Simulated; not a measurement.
# Effective band structure of Be2B with a Be vacancy, part 2 of 3

How much of the parent's band structure survives the defect in Be2B with a Be vacancy?

DFT, PBEsol, plane-wave PAW, default files, scalar-relativistic.

So far. Step 2 (The host crystal): At this lattice the functional leaves a pressure of -9.9 GPa, which narrows the bands against the functional's own equilibrium. Step 2 (The host crystal): The run ends at a pressure of -9.90 GPa.

**4. Unfolding onto the small cell**

The supercell folds the bands of 8 small cells together. Projecting each state on the small cell's wave vectors undoes that and gives the initial-state part of what angle-resolved photoemission maps, without matrix elements.

input.yaml reads:

```yaml
crystal:
  lattice:
    - [0.0, -4.67, -4.67]
    - [4.67, 4.67, 0.0]
    - [4.67, 0.0, 4.67]
  atoms:
    - { symbol: B, position: [0.5003408297, -0.0003408297, 0.001022489] }
    - { symbol: B, position: [0.4887230489, 0.4962410163, -0.0037589837] }
    - { symbol: B, position: [0.5003408297, -0.0003408297, 0.4996591703] }
    - { symbol: B, position: [0.5003408297, 0.501022489, 0.4996591703] }
    - { symbol: B, position: [0.0037589837, 0.0112769511, -0.0037589837] }
    - { symbol: B, position: [0.0037589837, 0.4962410163, -0.0037589837] }
    - { symbol: B, position: [-0.001022489, -0.0003408297, 0.4996591703] }
    - { symbol: B, position: [0.0037589837, 0.4962410163, 0.5112769511] }
    - { symbol: Be, position: [0.1258053394, 0.3741946606, 0.3758053394] }
    - { symbol: Be, position: [0.1258053394, 0.8758053394, 0.3758053394] }
    - { symbol: Be, position: [0.125, 0.375, 0.875] }
    - { symbol: Be, position: [0.1258053394, 0.8758053394, 0.8741946606] }
    - { symbol: Be, position: [0.6241946606, 0.3741946606, 0.3758053394] }
    - { symbol: Be, position: [0.625, 0.875, 0.375] }
    - { symbol: Be, position: [0.6241946606, 0.3741946606, 0.8741946606] }
    - { symbol: Be, position: [0.6241946606, 0.8758053394, 0.8741946606] }
    - { symbol: Be, position: [0.3765574406, 0.1234425594, 0.1265574406] }
    - { symbol: Be, position: [0.3765574406, 0.6265574406, 0.1265574406] }
    - { symbol: Be, position: [0.375, 0.125, 0.625] }
    - { symbol: Be, position: [0.3765574406, 0.6265574406, 0.6234425594] }
    - { symbol: Be, position: [0.8734425594, 0.1234425594, 0.1265574406] }
    - { symbol: Be, position: [0.8734425594, 0.1234425594, 0.6234425594] }
    - { symbol: Be, position: [0.8734425594, 0.6265574406, 0.6234425594] }
kpoints:
  mp_grid: { grid: [6, 6, 6] }
scf:
  occupations: { method: fermi_dirac, width: 0.05 }
  n_extra_bands: 24
hamiltonian:
  xc: pbesol
  pseudopotentials: { kind: paw }
output:
  forces: true
  stress: true
  dos:
    projected:
      site_lists:
        B1: [0, 2, 3, 6]
        B2: [1, 4, 5, 7]
        Be9: [8, 9, 11, 12, 14, 15]
        Be11: [10]
        Be14: [13]
        Be17: [16, 17, 19, 20, 21, 22]
        Be19: [18]
    de: 0.05
    e_range: [-30, 12]
    method: { smearing: { sigma: 0.1, scheme: gaussian } }
  eigenstates:
    kpoints:
      - [0.0, 0.0, 0.0]
      - [-0.1, 0.1, 0.0]
      - [-0.2, 0.2, 0.0]
      - [-0.3, 0.3, 0.0]
      - [-0.4, 0.4, 0.0]
      - [-0.5, 0.5, 0.0]
      # [... 31 more points ...]
      - [0.0, 0.25, 0.25]
      - [0.0, 0.125, 0.125]
    e_range: [-9.0, 4.0]
    unfold: { supercell_matrix: [[-2, 0, 0], [0, 0, 2], [0, 2, 0]] }
```

The run is started by

```bash
dft run input.yaml --threads 4 --pin off --max-ram 12288MiB --backend cpu --events-out ev --progress --plain --runs-dir out
```

Numbers of over 12 decimals in the logs are rounded to 6 here.

The program printed:

```text
[...]
Crystal: 23 atoms, lattice volume = 203.695 Å³
Basis set: ecut = 420 eV, 3943 PW (Γ), exchange–correlation on 90×90×90 points (8 copies of the dense FFT grid, shifted against one another)
Bands: 51, of which v1, the nominal top of the filled ones, is band 27 counted from 1 (26 counted from 0)
Symmetry: 24 space group operations
[...]
k-points: 16 of 216 (time reversal used)
[...]
SCF iter   1: F=—  HF=-2571.959235 eV  |F-HF|=—  |Δ(HF+E_count)|=         —  Δρ=3.64e-3  dr2=4.96e-2  ethr=1.77e-3  ⟨swp⟩=7.4  Hψ=4732  notcnv=0  defer=113
[...]
SCF iter   6: F=-2571.942855 eV  HF=-2571.942855 eV  |F-HF|=1.11e-8  |Δ(HF+E_count)|=   1.17e-7  Δρ=3.94e-6  dr2=5.07e-8  ethr=1.85e-10  ⟨swp⟩=13.4  Hψ=4642  notcnv=0
SCF 1 converged in 6 iterations: F = -2571.942855 eV  dr2 = 5.07e-8
[...]
NSCF: frozen V_eff on 39 k-points
SCF converged after 6 iterations
Free energy (F): -2571.942855 eV
[...]
Internal energy: -2571.890370 eV  (E = F + TS)
E sigma→0 (E₀):  -2571.916613 eV
Entropy (-TS):   -0.052485 eV (-2.282 meV/atom)
Fermi energy:    5.832374 eV
[...]
--- Forces (eV/Å), atoms counted from 1 ---
  atom   1  B     -0.00477513     0.00477513    -0.00477513
  atom   2  B      0.00822958    -0.00822958    -0.00822958
  atom   3  B      0.00477513     0.00477513     0.00477513
  atom   4  B     -0.00477513    -0.00477513     0.00477513
  atom   5  B     -0.00822958    -0.00822958     0.00822958
  atom   6  B      0.00822958     0.00822958     0.00822958
  atom   7  B      0.00477513    -0.00477513    -0.00477513
  atom   8  B     -0.00822958     0.00822958    -0.00822958
  atom   9  Be     0.00000000     0.00156578     0.00000000
  atom  10  Be    -0.00156578    -0.00000000    -0.00000000
  atom  11  Be     0.00000000     0.00000000    -0.00000000
  atom  12  Be     0.00000000     0.00000000     0.00156578
  atom  13  Be     0.00000000     0.00000000    -0.00156578
  atom  14  Be     0.00000000     0.00000000     0.00000000
  atom  15  Be     0.00156578     0.00000000     0.00000000
  atom  16  Be     0.00000000    -0.00156578    -0.00000000
  atom  17  Be    -0.00000000     0.00028293     0.00000000
  atom  18  Be    -0.00028293    -0.00000000     0.00000000
  atom  19  Be    -0.00000000    -0.00000000    -0.00000000
  atom  20  Be    -0.00000000     0.00000000     0.00028293
  atom  21  Be    -0.00000000    -0.00000000    -0.00028293
  atom  22  Be     0.00028293     0.00000000     0.00000000
  atom  23  Be    -0.00000000    -0.00028293    -0.00000000
  max |Σ_I F_I| component: 3.62e-17 eV/Å
--- Stress (GPa, compression-positive) ---
       -9.664770      -0.000000      -0.000000
        0.000000      -9.664770      -0.000000
       -0.000000      -0.000000      -9.664770
  P = ⅓ Tr σ = -9.6648 GPa (-96.648 kbar)
--- Band table (eV; the first three rows and the last of 16) ---
  k-point 0: bands = [... 23 lower, 6.4057, 6.4521, 6.4521, 6.8127, 6.8127, 6.8127, 8.5656, 8.5656, ... 20 higher]
  k-point 1: bands = [... 23 lower, 6.0347, 6.2487, 6.2487, 6.3221, 6.7737, 6.7737, 7.5845, 8.3153, ... 20 higher]
  k-point 2: bands = [... 23 lower, 5.1072, 5.2826, 5.6525, 5.6525, 6.0472, 6.8806, 6.8806, 7.8445, ... 20 higher]
  k-point 15: bands = [... 23 lower, 4.5857, 4.6681, 4.8475, 5.1311, 5.6994, 6.2336, 6.2447, 6.6888, ... 20 higher]
```

Wall time 8.6 s (4 threads of AMD EPYC 9R14 (Zen 4), shared host); peak memory 0.78 GiB.

Numbers from this step:

* smearing term TS: 0.05249 eV
* pressure: -9.665 GPa
* zero of energy: Fermi level
* share of occupied states in no projected shell: 0.0799 of the occupied states in the window
* DOS at the Fermi level: 6.322 states/eV/cell

A(k,E), total over k along the path and E. Zero: Fermi level.

Ten even steps from '_' (0.0 eV⁻¹) to '@' (3.9 eV⁻¹), each cell a mean:
```
__..::--__________________::__::____--..==%%++::____________
____--__________________..____::__________..++==____________
____..==________________..__..::______..______::..__________
______::________________..__..__________________::__________
______::--____________::__..::________..________--__________
________##..______::--..____..__________________..__________
________::@@++----::______::..__________________..--______::
__________..==++::______..::____________..________..____::++
____________......______::..______________________::::__==..
__________..____--____......____________..__________::==::__
____________..__..--..--....____________..__________++++..__
__________________==++__::__________________________::--____
____________::::--::--==..________________::________::__::::
__________________________________________________::________
____________________________________________..__::..________
____________________________________________::--::__________
__________________....______________________________====..__
____________..====--::::__________________________--____----
____________::________....______________________--..________
__________..____________..__________________::==..__________
__________..____________..__________________::______________
__________..____________..________________..________________
```
Columns: k along the path (Å⁻¹) from 0 to 6.04 (not evenly spaced); rows upwards: E (eV) from -8.7 to 1.08.

Peaks of A(k,E) at the labelled points: for each region the eleven nearest the zero at most, each over 6 % of that point's highest, less those above the energy where the solved bands run out; weight and spread sum the levels within three half widths or 0.3 eV, so near peaks share levels. Peaks of the spectral function:

```csv
point,weight on,E (eV),A (1/eV),weight near the peak,rms spread of levels (eV)
X,total,-6.8,5.259,0.854,0
X,total,-6.04,0.85,0.178,0.078
X,total,-5.88,0.423,0.178,0.078
X,total,-4.64,4.251,0.665,0
X,total,-3.76,1.776,0.275,0
X,total,-2.34,6.348,0.999,0
X,total,-1.94,5.997,0.941,0
U,total,-6.5,5.959,0.936,0
U,total,-4.32,6.029,1.729,0.134
U,total,-4.06,5.293,1.757,0.141
U,total,-3.48,0.555,0.078,0.013
U,total,-2.8,0.437,0.065,0
U,total,-2.04,0.689,0.101,0.03
U,total,-1.44,5.097,0.812,0.031
K,total,-6.5,5.959,0.936,0
K,total,-4.32,6.029,1.729,0.134
K,total,-4.06,5.293,1.757,0.141
K,total,-3.48,0.555,0.078,0.013
K,total,-2.8,0.437,0.065,0
K,total,-2.04,0.689,0.101,0.03
K,total,-1.44,5.097,0.812,0.031
L,total,-7.72,6.207,0.974,0.001
L,total,-6.8,0.712,0.109,0
L,total,-6.04,4.247,0.864,0.073
L,total,-5.88,1.673,0.864,0.073
L,total,0.58,6.696,1.247,0.023
L,total,0.98,4.612,0.704,0
W,total,-6.26,6.206,0.981,0
W,total,-3.78,7.107,2.329,0.081
W,total,-3.66,5.627,2.329,0.081
W,total,-3.32,2.713,0.725,0.134
W,total,-2.48,0.814,0.147,0.055
W,total,-1.88,0.47,0.07,0
```

The DOS has structure finer than the step of the table below, so its rows give means over 0.5 eV, whole bins alone (the curve runs from -12.6 to 7.83 eV). Peaks (eV: height): total -1.88: 12.1, 5.53: 17.1, 5.92: 11.1, 6.72: 11.7; B 2p -2.27: 6.78, -1.88: 9.40, -1.18: 7.63, -0.57: 6.09; B 2s -7.78: 3.48, -7.28: 4.42, -6.78: 5.86, -3.67: 0.955; Be 2s -7.78: 1.86, 5.12: 2.43, 5.53: 3.51, 6.72: 2.03; Be 2p* 5.12: 7.23, 5.53: 12.6, 5.92: 8.98, 6.72: 8.61.

* holds the states left over by the projection beside any projected weight of its own. DOS against E, zero at the Fermi level; means over each step; values in states/eV/cell:

```csv
E (eV),total,B 2p,B 2s,Be 2s,Be 2p*
-11.5,0,0,0,0,0
-11.0,0.136,0.00306,0.0418,0.0899,7.2e-4
-10.5,1.27,0.0759,0.403,0.780,0.00829
-10.0,2.12,0.231,0.711,1.16,0.0186
-9.5,2.62,0.373,0.948,1.26,0.0299
-9.0,3.14,0.514,1.25,1.33,0.0473
-8.5,3.54,0.593,1.58,1.31,0.0701
-8.0,4.54,0.676,2.31,1.44,0.115
-7.5,4.94,0.575,2.93,1.28,0.158
-7.0,5.55,0.528,3.84,0.916,0.272
-6.5,4.08,0.213,3.29,0.311,0.264
-6.0,0.858,0.542,0.111,0.174,0.0302
-5.5,2.40,1.65,0.168,0.483,0.0969
-5.0,4.05,2.75,0.393,0.697,0.218
-4.5,6.18,4.15,0.726,0.912,0.398
-4.0,5.53,3.66,0.735,0.796,0.347
-3.5,6.39,4.37,0.732,0.810,0.473
-3.0,6.56,4.61,0.612,0.796,0.548
-2.5,7.94,5.84,0.597,0.712,0.789
-2.0,9.72,7.41,0.549,0.630,1.13
-1.5,8.12,6.26,0.441,0.372,1.04
-1.0,8.00,6.22,0.350,0.319,1.11
-0.5,7.01,5.51,0.321,0.188,0.991
0.0,6.52,5.24,0.221,0.148,0.913
0.5,5.89,4.80,0.179,0.108,0.800
1.0,4.58,3.80,0.121,0.0548,0.601
1.5,3.02,2.55,0.0707,0.0368,0.361
2.0,2.33,2.03,0.0442,0.0141,0.246
2.5,0.918,0.828,0.0107,0.00209,0.0775
3.0,0.0425,0.0386,2.2e-4,3.0e-5,0.00370
3.5,0.215,0.00685,0.0183,0.00399,0.186
4.0,0.961,0.0210,0.0754,0.0539,0.811
4.5,2.47,0.0498,0.158,0.400,1.86
5.0,7.74,0.229,0.307,1.73,5.47
5.5,11.8,0.457,0.272,2.55,8.47
6.0,8.52,0.476,0.191,0.932,6.92
6.5,9.30,0.662,0.169,1.60,6.87
7.0,9.53,0.661,0.241,1.34,7.30
7.5,5.61,0.443,0.234,0.836,4.10
```

Sums over each group's atoms; a table of it gives point samples, which can step over narrow peaks. Table of DOS of the group by E, zero at the Fermi level; 7 of 9 lines; values in states/eV:

```csv
E (eV),B1: B 2p,B2: B 2p,B2: B 2s,B1: B 2s,Be9: Be 2s,Be17: Be 2s,Be19: Be 2s
-12,0,0,0,0,0,0,0
-11,3.6e-4,6.7e-4,0.00793,0.0105,0.0150,0.0164,0.00313
-10,0.102,0.124,0.285,0.417,0.407,0.469,0.103
-9,0.288,0.276,0.521,0.846,0.487,0.607,0.108
-8,0.341,0.311,0.929,1.24,0.569,0.596,0.0583
-7,0.271,0.208,1.97,1.39,0.355,0.303,0.0327
-6,0.294,0.204,0.0492,0.0245,0.0910,0.0586,0.00667
-5,1.71,1.10,0.246,0.161,0.299,0.256,0.0673
-4,1.79,1.68,0.300,0.433,0.312,0.328,0.0461
-3,2.29,2.11,0.324,0.292,0.305,0.292,0.0627
-2,3.55,3.97,0.250,0.283,0.262,0.256,0.0441
-1,3.07,2.96,0.176,0.135,0.138,0.116,0.0192
0,2.40,2.77,0.137,0.0862,0.0734,0.0427,0.0113
1,1.45,2.40,0.0724,0.0539,0.0346,0.00832,0.00325
2,0.704,1.22,0.0230,0.0192,0.00643,0.00356,8.6e-4
3,0.00636,0.00876,7.8e-5,3.3e-5,9.9e-6,2.6e-6,0
4,0.00812,0.00746,0.0234,0.0285,0.0105,0.0120,0.00183
5,0.121,0.119,0.169,0.165,0.795,0.817,0.118
6,0.239,0.251,0.0837,0.112,0.313,0.323,0.0818
7,0.298,0.375,0.136,0.125,0.489,0.523,0.130
```

This run's widths, added to any smearing of the DOS itself: Gaussian 0.1 eV, Lorentzian 0.1 eV plus 0.08 an eV of depth. Table of intensity by binding energy, zero at the Fermi level; values in % of the maximum within 13 eV:

```csv
binding energy (eV),21.2 eV,100 eV,150 eV,1486.7 eV,5414.7 eV
-1.0,2.09,2.01,1.68,1.06,0.994
-0.5,3.80,3.28,2.65,1.51,1.39
0.0,37.9,26.3,19.7,7.80,6.63
0.5,72.2,50.4,37.9,15.2,12.9
1.0,79.0,56.4,42.7,17.7,15.2
1.5,80.4,60.6,46.8,21.7,19.1
2.0,91.8,72.0,56.4,27.7,24.7
2.5,75.6,65.0,52.5,29.1,26.6
3.0,62.9,59.3,49.1,29.9,27.7
3.5,58.6,59.1,49.8,32.4,30.3
4.0,52.8,56.7,48.6,33.1,31.2
4.5,51.8,55.5,47.4,32.1,30.2
5.0,38.2,42.4,36.6,25.3,23.9
5.5,25.7,32.8,29.1,22.0,21.1
6.0,17.5,36.1,34.5,31.5,31.1
6.5,23.7,79.7,79.6,79.7,79.8
7.0,29.5,99.9,99.9,99.6,99.5
7.5,28.5,91.6,91.0,89.4,89.0
8.0,25.9,78.5,77.6,75.0,74.3
8.5,22.1,63.6,62.5,59.5,58.7
9.0,18.5,52.0,50.9,47.9,47.1
9.5,15.2,42.5,41.6,38.8,38.0
10.0,11.7,33.1,32.3,30.0,29.3
10.5,7.73,22.2,21.7,20.1,19.6
11.0,4.08,11.6,11.3,10.5,10.2
11.5,-,6.22,6.07,5.63,5.51
12.0,-,4.00,3.90,3.62,3.55
12.5,-,2.87,2.79,2.59,2.54
```

Maxima picked by a test of local sharpness, so broad peaks and shoulders can be missing; peaks within 0.45 eV of a curve's cut are left out. Valence peaks, by row:

```csv
photon energy (eV),binding energy (eV),height (% of the maximum within 13 eV),main shell,its share (%)
21.2,7.2,29.87,B 2s,56.49
21.2,4.25,56.17,B 2p,81.78
21.2,3.25,62.23,B 2p,84.29
21.2,1.85,100,B 2p,89.54
21.2,1.15,86.59,B 2p,90.48
21.2,0.65,75.6,B 2p,90.67
21.2,0.15,63.86,B 2p,91.83
100,6.95,100,B 2s,85.07
100,4.25,59.49,B 2p,43.27
100,3.3,60.38,B 2p,48.57
100,2.7,66.1,B 2p,54.04
100,1.85,76.38,B 2p,65.68
100,1.2,62.91,B 2p,69.34
100,0.7,54.98,B 2p,69.55
150,6.9,100,B 2s,87.48
150,4.25,50.72,B 2s,43.55
150,3.35,50.43,B 2s,40.86
150,2.7,53.91,B 2p,44.5
150,1.85,59.28,B 2p,56.83
150,1.2,48.08,B 2p,60.92
150,0.7,42.01,B 2p,61.13
1487,6.9,100,B 2s,91.91
1487,4.25,34.02,B 2s,68.21
1487,2.8,31.34,B 2s,65.07
1487,1.9,27.9,B 2s,63.22
1487,1.2,21.05,B 2s,65.69
1487,0.7,18.43,B 2s,67.85
5415,6.9,100,B 2s,92.83
5415,4.25,32,B 2s,73.24
5415,2.8,28.85,B 2s,71.41
5415,2,24.72,B 2s,72.22
5415,1.2,18.34,B 2s,76.15
5415,0.7,16.09,B 2s,78.48
```

Shapes are the site's partial DOS without matrix elements, which overweights lines from ligand s bands. Table of intensity, B K by emission energy less the core level's binding energy, zero at the Fermi level; read off at these points:

```csv
emission energy less the core level's binding energy (eV),"intensity, B K (% of the unpolarised maximum)"
-12.50,0.408
-12.00,0.516
-11.50,0.701
-11.00,1.09
-10.50,1.97
-10.00,3.33
-9.50,4.81
-9.00,6.23
-8.50,7.48
-8.00,8.24
-7.50,8.18
-7.00,7.76
-6.50,6.87
-6.00,11.2
-5.50,22.3
-5.00,34.9
-4.50,48.1
-4.00,49.5
-3.50,55.5
-3.00,62.0
-2.50,75.6
-2.00,93.6
-1.78,99.5
-1.50,85.0
-1.00,82.4
-0.50,75.1
0.00,39.4
0.50,3.15
1.00,1.67
```

Sums over each group's atoms; left-over states aren't shared out by site. Site centres, by row:

```csv
group,element,shell,occupied states,centre of occupied part (eV),centre up to the window's top (eV)
B1,B,2s,5.722,-6.735,-5.688
B1,B,2p,15.48,-2.904,-1.896
B2,B,2s,5.854,-6.406,-5.413
B2,B,2p,14.22,-2.73,-1.429
Be9,Be,2s,3.366,-6.303,-1.664
Be11,Be,2s,0.5703,-6.63,-3.853
Be14,Be,2s,0.5642,-6.544,-1.53
Be17,Be,2s,3.349,-6.621,-1.98
Be19,Be,2s,0.5691,-6.5,-1.412
```

Window up to 7.8 eV. Shell moments, by row:

```csv
element,shell,occupied states an atom,centre of occupied part (eV),rms width of occupied part (eV),centre up to the window's top (eV),rms width up to the window's top (eV)
B,2s,1.447,-6.568,2.357,-5.549,4.016
B,2p,3.712,-2.821,2.049,-1.66,2.882
Be,2s,0.5613,-6.481,2.869,-1.881,6.433
Be,2p*,0.2876,-2.669,2.165,4.483,3.503
```

Table of broadened DOS, unweighted empty DOS by E, zero at the Fermi level; read off at these points:

```csv
E (eV),"broadened DOS, unweighted empty DOS (states/eV/cell)"
-0.750,0.00177
-0.500,0.0705
-0.250,0.797
0.000,3.22
0.250,5.63
0.375,6.01
0.500,5.85
0.750,5.24
1.000,4.55
1.250,3.63
1.500,3.03
1.750,2.70
2.000,2.24
2.250,1.57
2.500,0.937
2.750,0.416
3.000,0.102
3.250,0.0646
3.500,0.252
3.750,0.583
4.000,1.02
4.250,1.79
4.500,2.65
4.750,4.59
5.000,7.60
5.250,10.2
5.500,11.5
5.750,10.4
6.000,8.85
6.250,8.25
6.500,9.19
6.750,10.1
7.000,9.33
7.250,7.44
```

The spectra weight each projected shell by its atomic cross section (Dirac–Hartree–Slater) and angular factor, for unpolarised light with the analyser at 54.7° from the beam. Broadening, on top of any smearing of the DOS itself: a Gaussian of 0.1 eV and a Lorentzian of 0.1 eV plus 0.08 times the binding energy (full widths), Fermi edge at 77 K. Curves are cut 10 eV under the photon energy, above any shell that the free atom's threshold puts out of reach, or at the lower edge of the window: 11.2 eV at 21.2 eV, 12.6 eV at 100 eV, 12.6 eV at 150 eV, 12.6 eV at 1486.7 eV and 12.6 eV at 5414.7 eV. A star in tables and legends marks shells that hold the states left over by the projection (8.0 % of the filled ones), a stand-in for orbitals that the files don't project on. Dipole terms alone, which is rough above 3 keV; no background, satellites or final-state effects.

[end of part 2 of 3]

[Logs are printed without paths, hosts, clocks, repeated set-up lines and the standing remarks that a program may print on its own settings, such as how far it seeks lower states.]

[Hosts, paths, dates, database ids (printed as entryN), source tags and the programs' standing remarks are cut or masked in the printed files.]

[Maps of the electrostatic potential energy from the program leave out the sawtooth potential of an applied field or a dipole correction, so their vacuum need not be flat; work functions include it.]
